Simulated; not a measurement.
**V_C (site 1) (0) in a 108-atom cell of SiC (P6_3mc)**

One charge state (0) of a vacancy in SiC (P6_3mc), run in a cell of 108 host atoms with 1 C taken out.

Program: an electronic-structure code. Level of theory: plane-wave PAW DFT, r2SCAN; relaxation and single points of a defect supercell. Results are calculated unless marked as measured.

### 1. Starting point

The cell holds 107 atoms: 54 Si and 53 C. Cell: a = 9.375 Å, b = 9.375 Å, c = 15.334 Å, α = 90.0°, β = 90.0°, γ = 120.0°. It derives from SiC (space group P6_3mc). Nearest the centre at fractional (0.556, 0.444, 0.542): Si88 at 1.91 Å, Si100 at 1.91 Å, Si53 at 1.91 Å, Si51 at 1.92 Å, C47 at 3.12 Å, C94 at 3.12 Å, C11 at 3.12 Å, C106 at 3.12 Å.

The host's dielectric constants go in as inputs: (7.09, 7.09, 7.35) for the electrons alone, (10.43, 10.43, 10.95) with the ions, computed on the host (DFPT, PBEsol, on the r2SCAN cell), and a cell off the functional's own equilibrium shifts the ionic part.

The relaxed host is scaled by +1.5 % along all axes; the dielectric constants are those of the unstrained host.

The cell's shortest repeat is 9.4 Å.

### 2. Relaxation, r2SCAN

Each atom starts 0.05 Å or so off its site in a random direction: a symmetric start keeps its symmetry, and would miss off-centre moves and Jahn–Teller distortions. Forces are taken at one point at (¼, ¼, ¼).

The input, q0.relax/input.yaml:

```yaml
crystal:
  lattice:
    - [3.12484495, 0.0, 0.0]
    - [-1.56242248, 2.70619511, 0.0]
    - [0.0, 0.0, 15.33448237]
  atoms:
    - { symbol: Si, position: [0.33333333, 0.66666667, 0.8329854] }
    - { symbol: Si, position: [0.66666667, 0.33333333, 0.3329854] }
    - { symbol: Si, position: [0.66666667, 0.33333333, 0.66650102] }
    - { symbol: Si, position: [0.33333333, 0.66666667, 0.16650102] }
    - { symbol: Si, position: [0.0, 0.0, 0.49972248] }
    - { symbol: Si, position: [0.0, 0.0, 0.99972248] }
    - { symbol: C, position: [0.0, 0.0, 0.87436694] }
    - { symbol: C, position: [0.0, 0.0, 0.37436694] }
    - { symbol: C, position: [0.33333333, 0.66666667, 0.70799668] }
    - { symbol: C, position: [0.66666667, 0.33333333, 0.20799668] }
    - { symbol: C, position: [0.66666667, 0.33333333, 0.54152848] }
    - { symbol: C, position: [0.33333333, 0.66666667, 0.04152848] }
  supercell: [3, 3, 1]
  defects: [{ vacancy: 58 }]
basis:
  ecutwfc: 500
  xc_grid: 2
hamiltonian:
  xc: r2scan
  pseudopotentials: { kind: paw, paw: { folder: soft_1 } }
kpoints:
  mp_grid: { grid: [1, 1, 1], shift: [0.25, 0.25, 0.25] }
scf:
  occupations: { method: fixed }
  max_iter: 80
output:
  forces: true
  charged_corrections:
    epsilon: [7.09, 7.09, 7.35]
    static_epsilon: [10.43, 10.43, 10.95]
relax:
  f_tol: 0.02
  max_steps: 80
  random_displacement: { amplitude: 0.05, seed: 5801 }
checkpoint:
  write: "../q0.relax.run"
  compress: false
  write_wavefunctions: true
  write_every: 100000
```

The run is started by

```
$ dft run input.yaml --threads 4 --pin off --max-ram 15073MiB --backend cpu --events-out ev --progress --plain --runs-dir out
```

Numbers of over 12 decimals in the logs are rounded to 6 here.

The program printed:

```text
[... repeated set-up lines and file paths are left out, and long positions are rounded to six places ...]
Engine: dft, aarch64-unknown-linux-gnu
Pseudopotentials: kind: paw
Pseudopotential: Si, paw, valence charge 4, recommended cutoff 500 eV (meta_gga), soft_1/Si.paw
Pseudopotential: C, paw, valence charge 4, recommended cutoff 500 eV (meta_gga), soft_1/C.paw
Functional definition: r2SCAN
  parameter k0 = 0.174
  parameter k1 = 0.065
  parameter a1 = 4.9479
  exchange = r2scan_x(k0 = k0, k1 = k1, a1 = a1)
  correlation = r2scan_c
Crystal: 107 atoms, lattice volume = 1167.076 Å³
Basis set: ecut = 500 eV, 29623 PW (Γ), exchange–correlation on 144×144×240 points (8 copies of the dense FFT grid, shifted against one another)
Bands: 321, of which v1, the nominal top of the filled ones, is band 214 counted from 1 (213 counted from 0)
Symmetry: 1 space group operations
k-points: 1
Non-local potential: Si, projectors of the file, l = 0: 2, l = 1: 2, l = 2: 1
Non-local potential: C, projectors of the file, l = 0: 2, l = 1: 2, l = 2: 1
PAW form: soft (Blöchl's): semilocal exchange-correlation on the pseudo side does not see the compensation charge
PAW frozen core: Si, regenerated for the run's functional (the file was generated under x = pbe(κ = 0.804, μ = 0.219515), c = pbe(β = 0.066725))
PAW frozen core: C, regenerated for the run's functional (the file was generated under x = pbe(κ = 0.804, μ = 0.219515), c = pbe(β = 0.066725))
PAW one-centre angular grid: Si, 302 points (default); XC on 160 Gauss nodes
PAW one-centre angular grid: C, 302 points (default); XC on 219 of its mesh's 2255 points in the sphere
Initial density: superposition of atomic densities (chi_scale 0.1, normalization cell, long waves kept (reshape's long-wave potential 0.13 eV rms))
Initial wavefunctions: pseudopotential atomic-orbital guess
Functional: x = r2scan, c = r2scan; τ floored in thin density (d = 2e-4 eV/Å³)
SCF iter   1: F=—  HF=-47927.154100 eV  |F-HF|=—  |Δ(HF+E_count)|=         —  Δρ=1.23e-1  dr2=2.24e2  dr2_τ=2.44e1  ethr=3.10e-3  ⟨swp⟩=5.0  Hψ=1096  notcnv=0  defer=105
preconditioner: auto → Resta (q_TF=auto, 2.308 Å⁻¹)  ε∞=3.9  [insulator: Δε(μ)=0.304 eV  Ē_g=13.161 eV  n_scr=244 (ndim 8)  ℏωp=22.5 eV  f_vac=0.000  ε∞_Penn≈3.9]
SCF iter   2: F=—  HF=-47872.148573 eV  |F-HF|=—  |Δ(HF+E_count)|=    5.50e1  Δρ=4.54e-2  dr2=2.21e1  dr2_τ=2.62e0  ethr=3.10e-3  ⟨swp⟩=4.0  Hψ=739  notcnv=0  defer=105
SCF iter   3: F=—  HF=-47873.957853 eV  |F-HF|=—  |Δ(HF+E_count)|=    1.81e0  Δρ=1.83e-2  dr2=2.61e0  dr2_τ=8.03e-2  ethr=3.10e-3  ⟨swp⟩=2.0  Hψ=493  notcnv=0  defer=105
SCF iter   4: F=—  HF=-47874.505350 eV  |F-HF|=—  |Δ(HF+E_count)|=   5.47e-1  Δρ=4.16e-3  dr2=5.76e-1  dr2_τ=8.31e-3  ethr=6.09e-4  ⟨swp⟩=4.0  Hψ=438  notcnv=0  defer=105
SCF iter   5: F=—  HF=-47874.455732 eV  |F-HF|=—  |Δ(HF+E_count)|=   4.96e-2  Δρ=1.36e-3  dr2=3.44e-2  dr2_τ=9.60e-4  ethr=1.35e-4  ⟨swp⟩=4.0  Hψ=374  notcnv=0  defer=105
SCF iter   6: F=—  HF=-47874.456169 eV  |F-HF|=—  |Δ(HF+E_count)|=   4.37e-4  Δρ=4.08e-4  dr2=2.07e-3  dr2_τ=9.85e-5  ethr=8.04e-6  ⟨swp⟩=3.0  Hψ=386  notcnv=0  defer=105
SCF iter   7: F=—  HF=-47874.456303 eV  |F-HF|=—  |Δ(HF+E_count)|=   1.33e-4  Δρ=1.05e-4  dr2=1.49e-4  dr2_τ=1.05e-5  ethr=4.84e-7  ⟨swp⟩=3.0  Hψ=535  notcnv=0  defer=105
SCF iter   8: F=—  HF=-47874.456334 eV  |F-HF|=—  |Δ(HF+E_count)|=   3.10e-5  Δρ=3.17e-5  dr2=1.49e-5  dr2_τ=7.88e-7  ethr=3.48e-8  ⟨swp⟩=3.0  Hψ=563  notcnv=0  defer=105
SCF iter   9: F=-47874.456334 eV  HF=-47874.456335 eV  |F-HF|=8.94e-7  |Δ(HF+E_count)|=   1.69e-6  Δρ=9.59e-6  dr2=1.79e-6  dr2_τ=1.27e-7  ethr=2.34e-9  ⟨swp⟩=4.0  Hψ=914  notcnv=0
SCF 1 converged in 9 iterations: F = -47874.456334 eV  dr2 = 1.79e-6
  greatest PAW one-centre occupation: 0.664 electrons in one spin orbital (limit 2), on the C atom at site 30 (counted from 0), in its partial waves of l = 0
relax step   1: F+E_penalty+E_count = -47874.45633435 eV  Δ(F+E_penalty+E_count) = +0.000e0 eV  max|allowed force component| = 2.199e0 eV/Å  Δτ_max = 0.0000 Å  (9 SCF iters, dr2 threshold 1.00e-5 eV, accepted)
[... the SCF cycles and remarks between the steps are left out from here to the last step ...]
relax step   2: F+E_penalty+E_count = -47876.83791252 eV  Δ(F+E_penalty+E_count) = -2.382e0 eV  max|allowed force component| = 1.135e0 eV/Å  Δτ_max = 0.0989 Å  (6 SCF iters, dr2 threshold 1.00e-4 eV, accepted)
relax step   3: F+E_penalty+E_count = -47877.63704542 eV  Δ(F+E_penalty+E_count) = -7.991e-1 eV  max|allowed force component| = 5.975e-1 eV/Å  Δτ_max = 0.0935 Å  (6 SCF iters, dr2 threshold 8.06e-5 eV, accepted)
relax step   4: F+E_penalty+E_count = -47877.83189465 eV  Δ(F+E_penalty+E_count) = -1.948e-1 eV  max|allowed force component| = 4.962e-1 eV/Å  Δτ_max = 0.0887 Å  (5 SCF iters, dr2 threshold 9.52e-5 eV, accepted)
relax step   5: F+E_penalty+E_count = -47877.90115441 eV  Δ(F+E_penalty+E_count) = -6.926e-2 eV  max|allowed force component| = 2.647e-1 eV/Å  Δτ_max = 0.0603 Å  (5 SCF iters, dr2 threshold 6.82e-5 eV, accepted)
relax step   6: F+E_penalty+E_count = -47877.92774678 eV  Δ(F+E_penalty+E_count) = -2.659e-2 eV  max|allowed force component| = 1.230e-1 eV/Å  Δτ_max = 0.0289 Å  (4 SCF iters, dr2 threshold 1.99e-5 eV, accepted)
relax step   7: F+E_penalty+E_count = -47877.92434011 eV  Δ(F+E_penalty+E_count) = +3.407e-3 eV  max|allowed force component| = 2.207e-1 eV/Å  Δτ_max = 0.0578 Å  (5 SCF iters, dr2 threshold 3.27e-6 eV, rejected (line search))
SCF iter   1: F=—  HF=-47877.931498 eV  |F-HF|=—  |Δ(HF+E_count)|=         —  Δρ=6.61e-4  dr2=4.80e-3  dr2_τ=2.69e-3  ethr=1.20e-5  ⟨swp⟩=6.0  Hψ=616  notcnv=0  defer=105
SCF iter   2: F=—  HF=-47877.932703 eV  |F-HF|=—  |Δ(HF+E_count)|=   1.20e-3  Δρ=3.74e-4  dr2=1.21e-3  dr2_τ=1.48e-5  ethr=1.12e-6  ⟨swp⟩=2.0  Hψ=445  notcnv=0  defer=105
SCF iter   3: F=—  HF=-47877.932866 eV  |F-HF|=—  |Δ(HF+E_count)|=   1.63e-4  Δρ=8.32e-5  dr2=6.62e-5  dr2_τ=6.44e-6  ethr=2.82e-7  ⟨swp⟩=2.0  Hψ=384  notcnv=0  defer=105
SCF iter   4: F=—  HF=-47877.932437 eV  |F-HF|=—  |Δ(HF+E_count)|=   4.29e-4  Δρ=1.62e-5  dr2=2.49e-6  dr2_τ=2.04e-7  ethr=1.55e-8  ⟨swp⟩=2.0  Hψ=413  notcnv=0  defer=100
SCF iter   5: F=—  HF=-47877.932438 eV  |F-HF|=—  |Δ(HF+E_count)|=   1.20e-6  Δρ=4.75e-6  dr2=2.76e-7  dr2_τ=3.36e-8  ethr=5.82e-10  ⟨swp⟩=2.0  Hψ=434  notcnv=0  defer=100
SCF iter   6: F=-47877.932438 eV  HF=-47877.932438 eV  |F-HF|=5.54e-9  |Δ(HF+E_count)|=   6.72e-8  Δρ=1.00e-6  dr2=1.00e-8  dr2_τ=7.98e-10  ethr=2.34e-11  ⟨swp⟩=5.0  Hψ=952  notcnv=0
SCF 8 converged in 6 iterations: F = -47877.932438 eV  dr2 = 1.00e-8
relax step   8: F+E_penalty+E_count = -47877.93243786 eV  Δ(F+E_penalty+E_count) = -4.691e-3 eV  max|allowed force component| = 1.922e-2 eV/Å  Δτ_max = 0.0224 Å  (6 SCF iters, accepted)
NSCF: frozen V_eff on 1 k-points
the band table was solved once a step of the walk had ended and its energy, with any forces and stress, was formed, with the checks that follow a solve (1717 applications of the Hamiltonian). They found nothing against the state; [...]
iter 1 solved again at ethr=2.35e-12 eV; its pass at ethr=3.10e-3 eV (dr2=1.01e-8 eV) is discarded
SCF iter   1: F=—  HF=-47877.932438 eV  |F-HF|=—  |Δ(HF+E_count)|=         —  Δρ=1.00e-6  dr2=1.01e-8  dr2_τ=7.97e-10  ethr=2.35e-12  ⟨swp⟩=2.0  Hψ=1104  notcnv=0
SCF iter   2: F=-47877.932438 eV  HF=-47877.932438 eV  |F-HF|=3.21e-9  |Δ(HF+E_count)|=   4.92e-9  Δρ=5.82e-7  dr2=2.99e-9  dr2_τ=8.00e-11  ethr=2.35e-12  ⟨swp⟩=3.0  Hψ=700  notcnv=0
SCF 9 converged in 2 iterations: F = -47877.932438 eV  dr2 = 2.99e-9
NSCF: frozen V_eff on 1 k-points
the band table was solved once a step of the walk had ended and its energy, with any forces and stress, was formed, with the checks that follow a solve (1031 applications of the Hamiltonian). They found nothing against the state; [...]
SCF converged after 2 iterations
Free energy (F): -47877.932438 eV
Harris-Foulkes:  -47877.932438 eV  (|F-HF|=3.21e-9)
Internal energy: -47877.932438 eV  (E = F + TS)
E sigma→0 (E₀):  -47877.932438 eV
Fermi energy:    9.742242 eV
--- Per-component energies (eV) ---
  E_band       = 1147.565255
  E_kinetic    = 6980.985342
  E_local      = -5338.323771  (includes V_loc(G=0)·N_el)
  E_nonlocal   = 2332.761926
  E_hartree    = 1798.623894
  E_xc         = -5381.862224
  E_vxc        = -6230.580159  (∫ρ·V_xc dr)
  E_paw        = -33361.458214  (= ΣΔE_a)
  E_vpaw       = -484.989747  (= ΣTr[D̂ρ^β])
  E_aug_tail   = 0.000824  (compensation charges beyond the density's cutoff)
  E_vtau       = 290.462951  (kinetic-family band-sum trace: ∫τ·v_τ [+ j·A + Jᵃ·Aᵃ] dr)
  E_ewald      = -14903.219811
  E_core_change = -5.440403  (= ΣΔE_core)
  E_smearing   = -0.000000  (= −TS)
  E_closure    = -0.000000  (closes the sum)
  Σ components = -47877.932438   (vs F -47877.932438, Δ=0.00e0)
--- Forces (eV/Å), atoms counted from 1 ---
  atom   1  Si    -0.00203517    -0.00290787     0.00135549
  atom   2  Si    -0.00333945    -0.00764014    -0.00020042
  [... 8 atoms left out ...]
  atom  11  C     -0.00076890    -0.00026788     0.00634961
  [... 11 atoms left out ...]
  atom  23  C      0.00578333    -0.00481929    -0.01398580
  [... 23 atoms left out ...]
  atom  47  C     -0.00486017    -0.00203686     0.00052913
  [... 3 atoms left out ...]
  atom  51  Si    -0.00048972    -0.00843378     0.00121880
  [... 1 atom left out ...]
  atom  53  Si     0.00308929     0.00102706     0.01276761
  [... 16 atoms left out ...]
  atom  70  C      0.00065842     0.00024607    -0.00301706
  [... 17 atoms left out ...]
  atom  88  Si    -0.01478003     0.00913698     0.00343900
  [... 5 atoms left out ...]
  atom  94  C     -0.00004259    -0.01701537    -0.00775807
  [... 5 atoms left out ...]
  atom 100  Si     0.00394385    -0.01248588    -0.01290385
  [... 5 atoms left out ...]
  atom 106  C     -0.00288169     0.00041274    -0.00281002
  [... 1 atom left out ...]
  max |Σ_I F_I| component: 6.10e-2 eV/Å
--- Band table (eV) ---
  k-point 0: bands = ["-6.7004", "-6.4281", "-6.2475", "-6.2100", [... 313 left out ...] "17.0863", "17.1108", "17.1319", "17.1794"]
--- Relaxed structure (8 steps of the walk, 7 accepted, 0 SCFs on fresh bases) ---
  F+E_penalty+E_count = -47877.93243786 eV   max|allowed force component| = 1.922e-2 eV/Å
  atoms:
    - { symbol: Si, position: [0.112872, 0.224075, 0.832340] }
    - { symbol: Si, position: [0.218020, 0.106071, 0.331298] }
    [... 8 atoms left out ...]
    - { symbol: C, position: [0.217968, 0.103946, 0.540203] }
    [... 11 atoms left out ...]
    - { symbol: C, position: [0.228398, 0.442002, 0.541046] }
    [... 23 atoms left out ...]
    - { symbol: C, position: [0.551062, 0.104851, 0.540753] }
    [... 3 atoms left out ...]
    - { symbol: Si, position: [0.572160, 0.473992, 0.662666] }
    [... 1 atom left out ...]
    - { symbol: Si, position: [0.335978, 0.318434, 0.494001] }
    [... 16 atoms left out ...]
    - { symbol: C, position: [0.553979, 0.780763, 0.543374] }
    [... 17 atoms left out ...]
    - { symbol: Si, position: [0.647191, 0.319323, 0.494768] }
    [... 5 atoms left out ...]
    - { symbol: C, position: [0.878231, 0.442509, 0.541134] }
    [... 5 atoms left out ...]
    - { symbol: Si, position: [0.667472, 0.667098, 0.514845] }
    [... 5 atoms left out ...]
    - { symbol: C, position: [0.893553, 0.782569, 0.543471] }
    [... 1 atom left out ...]
```

It took 3.1 min on 4 threads of Arm Neoverse V2, shared host; peak memory 3.1 GiB; 12 min of CPU time.

Relaxation path:

```tsv
step	energy less that of the first step (eV)	largest force component (eV/Å)
1	0.0000	2.1987
2	-2.3816	1.1353
3	-3.1807	0.5975
4	-3.3756	0.4962
5	-3.4448	0.2647
6	-3.4714	0.1230
7	-3.4680	0.2207
8	-3.4761	0.0192
```

Relaxation step 7 was tried and not accepted.

The atoms that moved most (Å, from the sites as typed, ahead of the random displacement, the mean shift of all atoms taken out):

```tsv
atom	dx	dy	dz	length
Si51	0.019	0.239	-0.056	0.246
Si100	0.007	0.002	0.234	0.234
Si88	-0.115	-0.115	-0.074	0.179
Si53	0.096	-0.122	-0.085	0.177
C45	0.005	0.111	-0.093	0.145
C103	-0.008	-0.072	0.105	0.128
C94	-0.089	-0.017	-0.004	0.091
C92	0.043	0.066	0.033	0.086
```

The largest force component ends at 0.0192 eV/Å, within the tolerance of 0.02 eV/Å. The energy fell by 3.48 eV, counted from the randomly displaced start.

The atoms nearest to the centre after the run:

```tsv
atom	distance (Å)
Si100	1.853
Si51	1.873
Si88	1.907
Si53	1.932
C45	2.984
C103	3.010
C94	3.034
C23	3.056
```

[end of part 1 of 2]

[Logs are printed without paths, hosts, clocks, repeated set-up lines and the standing remarks that a program may print on its own settings, such as how far it seeks lower states.]

[Hosts, paths, dates, database ids (printed as entryN), source tags and the programs' standing remarks are cut or masked in the printed files.]

[A defect's name tells the site on which it was built; relaxed atoms can leave that site.]

[For some hosts the program warned that the k-mesh of the response run may be too coarse for force constants and the static dielectric constant; such warnings are not shown here.]
